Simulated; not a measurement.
**C_O (−2) in a 64-atom cell of Li3VO4 (Pmn2_1)**

How does the lattice of Li3VO4 (Pmn2_1) respond to C_O at charge −2, and which states lie at the filling edge? The model is a cell of 64 host atoms with 1 O taken out and 1 C put in.

Program: an electronic-structure code. Level of theory: plane-wave PAW DFT, PBEsol and r2SCAN; relaxation and single points of a defect supercell at fixed charge in a uniform background. Results are calculated unless marked as measured.

### Step 1. The starting structure

The cell holds 64 atoms: 24 Li, 8 V, 31 O and 1 C. Cell: a = 9.648 Å, b = 9.648 Å, c = 9.648 Å, α = 98.7°, β = 111.7°, γ = 118.7°. It derives from Li3VO4 (space group Pmn2_1). Nearest the centre at fractional (0.645, 0.668, 0.702): C52 at 0.00 Å, V32 at 1.72 Å, Li10 at 1.96 Å, Li16 at 1.98 Å, Li24 at 1.98 Å, O61 at 2.77 Å, O56 at 2.82 Å, O47 at 2.83 Å. The cell carries charge −2.

Screening for the image-charge correction: ε∞ = (3.25, 3.13, 3.33), ε0 = (6.65, 6.29, 7.70), computed on the host (DFPT, PBEsol).

The cell's shortest repeat is 9.6 Å.

### Step 2. Relaxing the atoms, PBEsol

Each atom starts 0.05 Å or so off its site in a random direction. Forces are taken at the zone centre alone. The cell holds 2 electrons more than the neutral one, with a uniform background that keeps it neutral on the whole.

Contents of qm2.relax/input.yaml:

```yaml
crystal:
  lattice:
    - [-6.28601233, 5.41796059, 4.92165774]
    - [6.28601233, -5.41796059, 4.92165774]
    - [6.28601233, 5.41796059, -4.92165774]
  atoms:
    - { symbol: Li, position: [0.33914451, 0.12883346, 0.45779917] }
    - { symbol: Li, position: [0.33914451, 0.62883346, 0.95779917] }
    - { symbol: Li, position: [0.83914451, 0.12883346, 0.95779917] }
    - { symbol: Li, position: [0.83914451, 0.62883346, 0.45779917] }
    - { symbol: Li, position: [0.4210343, 0.38134534, 0.29220083] }
    - { symbol: Li, position: [0.4210343, 0.88134534, 0.79220083] }
    - { symbol: Li, position: [0.9210343, 0.38134534, 0.79220083] }
    - { symbol: Li, position: [0.9210343, 0.88134534, 0.29220083] }
    - { symbol: Li, position: [0.4210343, 0.12883346, 0.03968896] }
    - { symbol: Li, position: [0.4210343, 0.62883346, 0.53968896] }
    - { symbol: Li, position: [0.9210343, 0.12883346, 0.53968896] }
    - { symbol: Li, position: [0.9210343, 0.62883346, 0.03968896] }
    - { symbol: Li, position: [0.33914451, 0.38134534, 0.71031104] }
    - { symbol: Li, position: [0.33914451, 0.88134534, 0.21031104] }
    - { symbol: Li, position: [0.83914451, 0.38134534, 0.21031104] }
    - { symbol: Li, position: [0.83914451, 0.88134534, 0.71031104] }
    - { symbol: Li, position: [0.08861849, 0.25533769, 0.33328079] }
    - { symbol: Li, position: [0.08861849, 0.75533769, 0.83328079] }
    - { symbol: Li, position: [0.58861849, 0.25533769, 0.83328079] }
    - { symbol: Li, position: [0.58861849, 0.75533769, 0.33328079] }
    - { symbol: Li, position: [0.1720569, 0.25533769, 0.91671921] }
    - { symbol: Li, position: [0.1720569, 0.75533769, 0.41671921] }
    - { symbol: Li, position: [0.6720569, 0.25533769, 0.41671921] }
    - { symbol: Li, position: [0.6720569, 0.75533769, 0.91671921] }
    - { symbol: V, position: [0.08546861, 0.0005266, 0.08494202] }
    - { symbol: V, position: [0.08546861, 0.5005266, 0.58494202] }
    - { symbol: V, position: [0.58546861, 0.0005266, 0.58494202] }
    - { symbol: V, position: [0.58546861, 0.5005266, 0.08494202] }
    - { symbol: V, position: [0.16558458, 0.0005266, 0.66505798] }
    - { symbol: V, position: [0.16558458, 0.5005266, 0.16505798] }
    - { symbol: V, position: [0.66558458, 0.0005266, 0.16505798] }
    - { symbol: V, position: [0.66558458, 0.5005266, 0.66505798] }
    - { symbol: O, position: [0.2151926, 0.1676592, 0.27234667] }
    - { symbol: O, position: [0.2151926, 0.6676592, 0.77234667] }
    - { symbol: O, position: [0.7151926, 0.1676592, 0.77234667] }
    - { symbol: O, position: [0.7151926, 0.6676592, 0.27234667] }
    - { symbol: O, position: [0.41314872, 0.32682813, 0.08632059] }
    - { symbol: O, position: [0.41314872, 0.82682813, 0.58632059] }
    - { symbol: O, position: [0.91314872, 0.32682813, 0.58632059] }
    - { symbol: O, position: [0.91314872, 0.82682813, 0.08632059] }
    - { symbol: O, position: [0.2151926, 0.44284594, 0.5475334] }
    - { symbol: O, position: [0.2151926, 0.94284594, 0.0475334] }
    - { symbol: O, position: [0.7151926, 0.44284594, 0.0475334] }
    - { symbol: O, position: [0.7151926, 0.94284594, 0.5475334] }
    - { symbol: O, position: [0.14531253, 0.44284594, 0.97765333] }
    - { symbol: O, position: [0.14531253, 0.94284594, 0.47765333] }
    - { symbol: O, position: [0.64531253, 0.44284594, 0.47765333] }
    - { symbol: O, position: [0.64531253, 0.94284594, 0.97765333] }
    - { symbol: O, position: [0.14531253, 0.1676592, 0.7024666] }
    - { symbol: O, position: [0.14531253, 0.6676592, 0.2024666] }
    - { symbol: O, position: [0.64531253, 0.1676592, 0.2024666] }
    - { symbol: O, position: [0.64531253, 0.6676592, 0.7024666] }
    - { symbol: O, position: [0.37002559, 0.05452164, 0.81550395] }
    - { symbol: O, position: [0.37002559, 0.55452164, 0.31550395] }
    - { symbol: O, position: [0.87002559, 0.05452164, 0.31550395] }
    - { symbol: O, position: [0.87002559, 0.55452164, 0.81550395] }
    - { symbol: O, position: [0.48901769, 0.05452164, 0.43449605] }
    - { symbol: O, position: [0.48901769, 0.55452164, 0.93449605] }
    - { symbol: O, position: [0.98901769, 0.05452164, 0.93449605] }
    - { symbol: O, position: [0.98901769, 0.55452164, 0.43449605] }
    - { symbol: O, position: [0.49050753, 0.32682813, 0.66367941] }
    - { symbol: O, position: [0.49050753, 0.82682813, 0.16367941] }
    - { symbol: O, position: [0.99050753, 0.32682813, 0.16367941] }
    - { symbol: O, position: [0.99050753, 0.82682813, 0.66367941] }
  supercell: [1, 1, 1]
  defects: [{ substitution: { at: 51, symbol: C } }]
total_charge: -2
basis:
  ecutwfc: 420
  xc_grid: 2
hamiltonian:
  xc: pbesol
kpoints:
  mp_grid: { grid: [1, 1, 1] }
scf:
  occupations: { method: fixed }
  max_iter: 80
output:
  forces: true
  charged_corrections: { epsilon: [3.25, 3.13, 3.33], static_epsilon: [6.65, 6.29, 7.7] }
relax:
  f_tol: 0.02
  max_steps: 80
  random_displacement: { amplitude: 0.05, seed: 8666 }
checkpoint:
  write: "../qm2.relax.run"
  compress: false
  write_wavefunctions: true
  write_every: 100000
```

The run is started by

```sh
$ dft run input.yaml --threads 2 --pin off --max-ram 3768MiB --backend cpu --events-out ev --progress --plain --runs-dir out
```

Numbers of over 12 decimals in the logs are rounded to 6 here.

Output:

```text
[... repeated set-up lines and file paths are left out, and long positions are rounded to six places ...]
Engine: dft, aarch64-unknown-linux-gnu
Pseudopotentials: kind: paw
Pseudopotential: Li, paw, valence charge 3, recommended cutoff 420 eV (normal), Li.paw
Pseudopotential: V, paw, valence charge 13, recommended cutoff 420 eV (normal), V.paw
Pseudopotential: O, paw, valence charge 6, recommended cutoff 420 eV (normal), O.paw
Pseudopotential: C, paw, valence charge 4, recommended cutoff 420 eV (normal), C.paw
Functional definition: PBEsol
  exchange = pbesol_x
  correlation = pbesol_c
Crystal: 64 atoms, lattice volume = 670.475 Å³
Basis set: ecut = 420 eV, 13091 PW (Γ), exchange–correlation on 144×144×144 points (8 copies of the dense FFT grid, shifted against one another)
Bands: 248, of which v1, the nominal top of the filled ones, is band 184 counted from 1 (183 counted from 0)
Symmetry: 1 space group operations
k-points: 1
Non-local potential: Li, projectors of the file, l = 0: 3, l = 1: 2, l = 2: 1
Non-local potential: V, projectors of the file, l = 0: 3, l = 1: 2, l = 2: 3, l = 3: 1
Non-local potential: O, projectors of the file, l = 0: 2, l = 1: 2, l = 2: 1
Non-local potential: C, projectors of the file, l = 0: 2, l = 1: 2, l = 2: 1
PAW form: soft (Blöchl's): semilocal exchange-correlation on the pseudo side does not see the compensation charge
PAW frozen core: V, regenerated for the run's functional, and the local potential with it (the file was generated under x = pbe(κ = 0.804, μ = 0.219515), c = pbe(β = 0.066725))
PAW frozen core: O, regenerated for the run's functional, and the local potential with it (the file was generated under x = pbe(κ = 0.804, μ = 0.219515), c = pbe(β = 0.066725))
PAW frozen core: C, regenerated for the run's functional, and the local potential with it (the file was generated under x = pbe(κ = 0.804, μ = 0.219515), c = pbe(β = 0.066725))
PAW one-centre angular grid: Li, 110 points (default); XC on 64 Gauss nodes
PAW one-centre angular grid: V, 590 points (default); XC on 64 Gauss nodes
PAW one-centre angular grid: O, 110 points (default); XC on 64 Gauss nodes
PAW one-centre angular grid: C, 110 points (default); XC on 64 Gauss nodes
Initial density: superposition of atomic densities (neutral atoms scaled as one to the charged cell's electrons: chi_scale 0, normalization atom), corrected by the library's trained network
Initial wavefunctions: pseudopotential atomic-orbital guess
Functional: x = pbesol(κ = 0.804, μ = 0.123457), c = pbesol(β = 0.046)
SCF iter   1: F=—  HF=-45642.487414 eV  |F-HF|=—  |Δ(HF+E_count)|=         —  Δρ=3.08e-2  dr2=1.24e1  ethr=1.77e-3  ⟨swp⟩=4.0  Hψ=652  notcnv=0  defer=52
preconditioner: auto → Resta (q_TF=auto, 2.469 Å⁻¹)  ε∞=4.8  [insulator: Δε(μ)=2.694 eV  Ē_g=11.811 eV  n_scr=170 (ndim 8)  ℏωp=22.9 eV  f_vac=0.039  ε∞_Penn≈4.8]
SCF iter   2: F=—  HF=-45640.023292 eV  |F-HF|=—  |Δ(HF+E_count)|=    2.46e0  Δρ=1.92e-2  dr2=3.68e0  ethr=1.77e-3  ⟨swp⟩=2.0  Hψ=365  notcnv=0  defer=52
SCF iter   3: F=—  HF=-45639.717608 eV  |F-HF|=—  |Δ(HF+E_count)|=   3.06e-1  Δρ=1.37e-2  dr2=2.06e0  ethr=1.00e-3  ⟨swp⟩=2.0  Hψ=401  notcnv=0  defer=50
SCF iter   4: F=—  HF=-45639.442405 eV  |F-HF|=—  |Δ(HF+E_count)|=   2.75e-1  Δρ=4.65e-3  dr2=2.06e-1  ethr=5.59e-4  ⟨swp⟩=2.0  Hψ=331  notcnv=0  defer=60
SCF iter   5: F=—  HF=-45639.434141 eV  |F-HF|=—  |Δ(HF+E_count)|=   8.26e-3  Δρ=5.59e-3  dr2=3.85e-1  ethr=5.60e-5  ⟨swp⟩=2.0  Hψ=436  notcnv=0  defer=61
SCF iter   6: F=—  HF=-45639.389933 eV  |F-HF|=—  |Δ(HF+E_count)|=   4.42e-2  Δρ=1.59e-3  dr2=2.29e-2  ethr=5.60e-5  ⟨swp⟩=3.0  Hψ=293  notcnv=0  defer=62
SCF iter   7: F=—  HF=-45639.387585 eV  |F-HF|=—  |Δ(HF+E_count)|=   2.35e-3  Δρ=7.24e-4  dr2=3.82e-3  ethr=6.21e-6  ⟨swp⟩=2.0  Hψ=266  notcnv=0  defer=62
SCF iter   8: F=—  HF=-45639.388174 eV  |F-HF|=—  |Δ(HF+E_count)|=   5.90e-4  Δρ=1.01e-3  dr2=9.70e-3  ethr=1.04e-6  ⟨swp⟩=2.0  Hψ=373  notcnv=0  defer=62
SCF iter   9: F=—  HF=-45639.387540 eV  |F-HF|=—  |Δ(HF+E_count)|=   6.35e-4  Δρ=2.97e-4  dr2=9.34e-4  ethr=1.04e-6  ⟨swp⟩=2.0  Hψ=342  notcnv=0  defer=62
SCF iter  10: F=—  HF=-45639.387574 eV  |F-HF|=—  |Δ(HF+E_count)|=   3.38e-5  Δρ=2.78e-4  dr2=6.68e-4  ethr=2.54e-7  ⟨swp⟩=2.0  Hψ=293  notcnv=0  defer=62
SCF iter  11: F=—  HF=-45639.387517 eV  |F-HF|=—  |Δ(HF+E_count)|=   5.70e-5  Δρ=6.28e-5  dr2=4.13e-5  ethr=1.81e-7  ⟨swp⟩=2.0  Hψ=290  notcnv=0  defer=62
SCF iter  12: F=—  HF=-45639.387525 eV  |F-HF|=—  |Δ(HF+E_count)|=   8.47e-6  Δρ=5.54e-5  dr2=2.97e-5  ethr=1.12e-8  ⟨swp⟩=2.0  Hψ=291  notcnv=0  defer=62
SCF iter  13: F=-45639.387521 eV  HF=-45639.387525 eV  |F-HF|=4.94e-6  |Δ(HF+E_count)|=   4.66e-7  Δρ=3.32e-5  dr2=9.17e-6  ethr=2.72e-9  ⟨swp⟩=2.0  Hψ=624  notcnv=0
SCF 1 converged in 13 iterations: F = -45639.387521 eV  dr2 = 9.17e-6
  greatest PAW one-centre occupation: 1.000 electrons in one spin orbital (limit 2), on the Li atom at site 15 (counted from 0), in its partial waves of l = 0
relax step   1: F+E_penalty+E_count = -45639.38752052 eV  Δ(F+E_penalty+E_count) = +0.000e0 eV  max|allowed force component| = 2.541e0 eV/Å  Δτ_max = 0.0000 Å  (13 SCF iters, dr2 threshold 1.00e-5 eV, accepted)
[... the SCF cycles and remarks between the steps are left out from here to the last step ...]
relax step   2: F+E_penalty+E_count = -45640.49166423 eV  Δ(F+E_penalty+E_count) = -1.104e0 eV  max|allowed force component| = 1.330e0 eV/Å  Δτ_max = 0.1232 Å  (8 SCF iters, dr2 threshold 1.00e-4 eV, accepted)
relax step   3: F+E_penalty+E_count = -45641.03475275 eV  Δ(F+E_penalty+E_count) = -5.431e-1 eV  max|allowed force component| = 6.217e-1 eV/Å  Δτ_max = 0.1966 Å  (8 SCF iters, dr2 threshold 1.00e-4 eV, accepted)
relax step   4: F+E_penalty+E_count = -45641.08308085 eV  Δ(F+E_penalty+E_count) = -4.833e-2 eV  max|allowed force component| = 2.897e-1 eV/Å  Δτ_max = 0.0591 Å  (7 SCF iters, dr2 threshold 8.45e-5 eV, accepted)
relax step   5: F+E_penalty+E_count = -45641.10817575 eV  Δ(F+E_penalty+E_count) = -2.509e-2 eV  max|allowed force component| = 1.188e-1 eV/Å  Δτ_max = 0.1028 Å  (8 SCF iters, dr2 threshold 1.82e-5 eV, accepted)
relax step   6: F+E_penalty+E_count = -45641.11660597 eV  Δ(F+E_penalty+E_count) = -8.430e-3 eV  max|allowed force component| = 1.801e-1 eV/Å  Δτ_max = 0.0893 Å  (8 SCF iters, dr2 threshold 2.37e-6 eV, accepted)
relax step   7: F+E_penalty+E_count = -45641.11884358 eV  Δ(F+E_penalty+E_count) = -2.238e-3 eV  max|allowed force component| = 7.339e-2 eV/Å  Δτ_max = 0.0253 Å  (7 SCF iters, dr2 threshold 5.45e-6 eV, accepted)
relax step   8: F+E_penalty+E_count = -45641.11923955 eV  Δ(F+E_penalty+E_count) = -3.960e-4 eV  max|allowed force component| = 3.742e-2 eV/Å  Δτ_max = 0.0076 Å  (7 SCF iters, dr2 threshold 8.95e-7 eV, accepted)
SCF iter   1: F=—  HF=-45641.119920 eV  |F-HF|=—  |Δ(HF+E_count)|=         —  Δρ=3.08e-4  dr2=5.42e-4  ethr=1.93e-6  ⟨swp⟩=4.0  Hψ=439  notcnv=0  defer=62
SCF iter   2: F=—  HF=-45641.119858 eV  |F-HF|=—  |Δ(HF+E_count)|=   6.23e-5  Δρ=1.76e-4  dr2=1.57e-4  ethr=1.47e-7  ⟨swp⟩=2.0  Hψ=356  notcnv=0  defer=50
SCF iter   3: F=—  HF=-45641.119858 eV  |F-HF|=—  |Δ(HF+E_count)|=   3.61e-7  Δρ=1.10e-4  dr2=8.09e-5  ethr=4.26e-8  ⟨swp⟩=2.0  Hψ=329  notcnv=0  defer=50
SCF iter   4: F=—  HF=-45641.119430 eV  |F-HF|=—  |Δ(HF+E_count)|=   4.27e-4  Δρ=5.47e-5  dr2=1.94e-5  ethr=2.20e-8  ⟨swp⟩=2.0  Hψ=329  notcnv=0  defer=50
SCF iter   5: F=—  HF=-45641.119428 eV  |F-HF|=—  |Δ(HF+E_count)|=   1.83e-6  Δρ=1.95e-5  dr2=2.82e-6  ethr=5.28e-9  ⟨swp⟩=2.0  Hψ=329  notcnv=0  defer=50
SCF iter   6: F=—  HF=-45641.119428 eV  |F-HF|=—  |Δ(HF+E_count)|=   1.36e-7  Δρ=1.11e-5  dr2=1.07e-6  ethr=7.66e-10  ⟨swp⟩=2.0  Hψ=328  notcnv=0  defer=50
SCF iter   7: F=—  HF=-45641.119428 eV  |F-HF|=—  |Δ(HF+E_count)|=   1.04e-7  Δρ=3.90e-6  dr2=1.03e-7  ethr=2.91e-10  ⟨swp⟩=2.0  Hψ=294  notcnv=0  defer=50
SCF iter   8: F=-45641.119428 eV  HF=-45641.119428 eV  |F-HF|=4.94e-9  |Δ(HF+E_count)|=   1.75e-8  Δρ=1.93e-6  dr2=2.41e-8  ethr=2.72e-11  ⟨swp⟩=3.0  Hψ=601  notcnv=0
SCF 9 converged in 8 iterations: F = -45641.119428 eV  dr2 = 2.41e-8
relax step   9: F+E_penalty+E_count = -45641.11942815 eV  Δ(F+E_penalty+E_count) = -1.886e-4 eV  max|allowed force component| = 1.219e-2 eV/Å  Δτ_max = 0.0032 Å  (8 SCF iters, accepted)
NSCF: frozen V_eff on 1 k-points
the band table was solved once a step of the walk had ended and its energy, with any forces and stress, was formed, with the checks that follow a solve (1023 applications of the Hamiltonian). They found nothing against the state; [...]
SCF converged after 8 iterations
Free energy (F): -45641.119428 eV
Harris-Foulkes:  -45641.119428 eV  (|F-HF|=4.94e-9)
Internal energy: -45641.119428 eV  (E = F + TS)
E sigma→0 (E₀):  -45641.119428 eV
Fermi energy:    6.035042 eV
--- Per-component energies (eV) ---
  E_band       = -4875.355827
  E_kinetic    = 8775.600774
  E_local      = -28864.005281  (includes V_loc(G=0)·N_el)
  E_nonlocal   = 348.423840
  E_hartree    = 11226.656649
  E_xc         = -3624.433849
  E_vxc        = -4642.345643  (∫ρ·V_xc dr)
  E_paw        = -13964.251751  (= ΣΔE_a)
  E_vpaw       = -2946.421265  (= ΣTr[D̂ρ^β])
  E_aug_tail   = 0.078960  (compensation charges beyond the density's cutoff)
  E_ewald      = -19541.501229
  E_core_change = 2.312458  (= ΣΔE_core)
  E_smearing   = -0.000000  (= −TS)
  E_closure    = -0.000000  (closes the sum)
  E_deformation_potential = -30.106924  (in the stress; not in F)
  Σ components = -45641.119428   (vs F -45641.119428, Δ=0.00e0)
--- Forces (eV/Å), atoms counted from 1 ---
  atom   1  Li    -0.00287527    -0.00390772    -0.00254685
  atom   2  Li    -0.00092612     0.00019867    -0.00085008
  [... 7 atoms left out ...]
  atom  10  Li    -0.00187051    -0.00058615    -0.00277405
  [... 2 atoms left out ...]
  atom  13  Li     0.00427797    -0.00371545    -0.00208443
  [... 2 atoms left out ...]
  atom  16  Li     0.00072365     0.00119658     0.01011038
  [... 7 atoms left out ...]
  atom  24  Li     0.00313868     0.00314907    -0.00053653
  [... 7 atoms left out ...]
  atom  32  V     -0.00671464    -0.00180123     0.00631583
  [... 14 atoms left out ...]
  atom  47  O      0.00248004     0.00350448    -0.00250874
  [... 4 atoms left out ...]
  atom  52  C     -0.00270323     0.00006799    -0.01219024
  [... 3 atoms left out ...]
  atom  56  O     -0.00117940    -0.00270253    -0.00226287
  [... 4 atoms left out ...]
  atom  61  O      0.00139316    -0.00112173     0.00330019
  [... 2 atoms left out ...]
  atom  64  O      0.00163449     0.00009479     0.00046741
  max |Σ_I F_I| component: 2.34e-5 eV/Å
--- Charged-cell corrections in eV (Makov–Payne, q = -2.000 e, ε = [6.650, 6.290, 7.700]) ---
  F (periodic)     = -45641.119428  (uncorrected; the corrections below are reported, never added to it)
  E_corr1          = +1.382556  (monopole, q²α_M/2ε̄L, of the cell on which ε is isotropic)
  F Makov-Payne    = -45639.736872  (F + E_corr1; no measured alignment; for a localised charge, not one spread in a band: unchecked)
  no potential alignment in this run, which stands beside a crystal: run the host's input off dft write-host-input, and read the two finished runs by dft place-levels (neither reads a slab, a wire or a sheet, whose cell leaves a vacuum)
--- Band table (eV) ---
  k-point 0: bands = ["-60.0482", "-59.9680", "-59.8877", "-59.8720", [... 240 left out ...] "13.7919", "13.9254", "13.9993", "14.0700"]
--- Relaxed structure (9 steps of the walk, 9 accepted, 0 SCFs on fresh bases) ---
  F+E_penalty+E_count = -45641.11942815 eV   max|allowed force component| = 1.219e-2 eV/Å
  atoms:
    - { symbol: Li, position: [0.345077, 0.132377, 0.460046] }
    - { symbol: Li, position: [0.334825, 0.626363, 0.954588] }
    [... 7 atoms left out ...]
    - { symbol: Li, position: [0.414767, 0.626535, 0.533684] }
    [... 2 atoms left out ...]
    - { symbol: Li, position: [0.397101, 0.431458, 0.708448] }
    [... 2 atoms left out ...]
    - { symbol: Li, position: [0.832831, 0.868615, 0.708094] }
    [... 7 atoms left out ...]
    - { symbol: Li, position: [0.675901, 0.757037, 0.922024] }
    [... 7 atoms left out ...]
    - { symbol: V, position: [0.664842, 0.488288, 0.662969] }
    [... 14 atoms left out ...]
    - { symbol: O, position: [0.644513, 0.431913, 0.465183] }
    [... 4 atoms left out ...]
    - { symbol: C, position: [0.630911, 0.646675, 0.700377] }
    [... 3 atoms left out ...]
    - { symbol: O, position: [0.883997, 0.553388, 0.823948] }
    [... 4 atoms left out ...]
    - { symbol: O, position: [0.483978, 0.305294, 0.663162] }
    [... 2 atoms left out ...]
    - { symbol: O, position: [1.000134, 0.832889, 0.664570] }
```

Wall time 76 s (2 threads of Arm Neoverse V1, shared host); peak memory 0.93 GiB.

Step by step:

| step | energy less that of the first step (eV) | largest force component (eV/Å) |
| --- | --- | --- |
| 1 | 0.0000 | 2.5405 |
| 2 | -1.1041 | 1.3297 |
| 3 | -1.6472 | 0.6217 |
| 4 | -1.6956 | 0.2897 |
| 5 | -1.7207 | 0.1188 |
| 6 | -1.7291 | 0.1801 |
| 7 | -1.7313 | 0.0734 |
| 8 | -1.7317 | 0.0374 |
| 9 | -1.7319 | 0.0122 |

The atoms that moved most (Å, from the sites as typed, ahead of the random displacement, the mean shift of all atoms taken out):

| atom | dx | dy | dz | length |
| --- | --- | --- | --- | --- |
| Li13 | -0.054 | 0.032 | 0.542 | 0.545 |
| O61 | -0.091 | 0.078 | -0.135 | 0.180 |
| C52 | -0.048 | 0.024 | -0.163 | 0.172 |
| O47 | -0.135 | -0.013 | 0.004 | 0.136 |
| O56 | -0.035 | 0.127 | 0.022 | 0.134 |
| Li5 | 0.086 | 0.088 | 0.022 | 0.125 |
| Li12 | -0.027 | -0.115 | 0.010 | 0.119 |
| Li4 | 0.063 | 0.011 | -0.096 | 0.115 |

The largest force component ends at 0.0122 eV/Å, within the tolerance of 0.02 eV/Å. The energy fell by 1.73 eV, counted from the randomly displaced start.

Neighbours of C52 at the end:

| atom | distance (Å) |
| --- | --- |
| V32 | 1.724 |
| Li10 | 2.003 |
| Li24 | 2.020 |
| Li16 | 2.057 |
| Li13 | 2.257 |
| O61 | 2.788 |
| O56 | 2.911 |
| O47 | 2.919 |

(Continued in part 2 of 2.)

[Logs are printed without paths, hosts, clocks, repeated set-up lines and the standing remarks that a program may print on its own settings, such as how far it seeks lower states.]

[Hosts, paths, dates, database ids (printed as entryN), source tags and the programs' standing remarks are cut or masked in the printed files.]

[A defect's name tells the site on which it was built; relaxed atoms can leave that site.]

[For some hosts the program warned that the k-mesh of the response run may be too coarse for force constants and the static dielectric constant; such warnings are not shown here.]
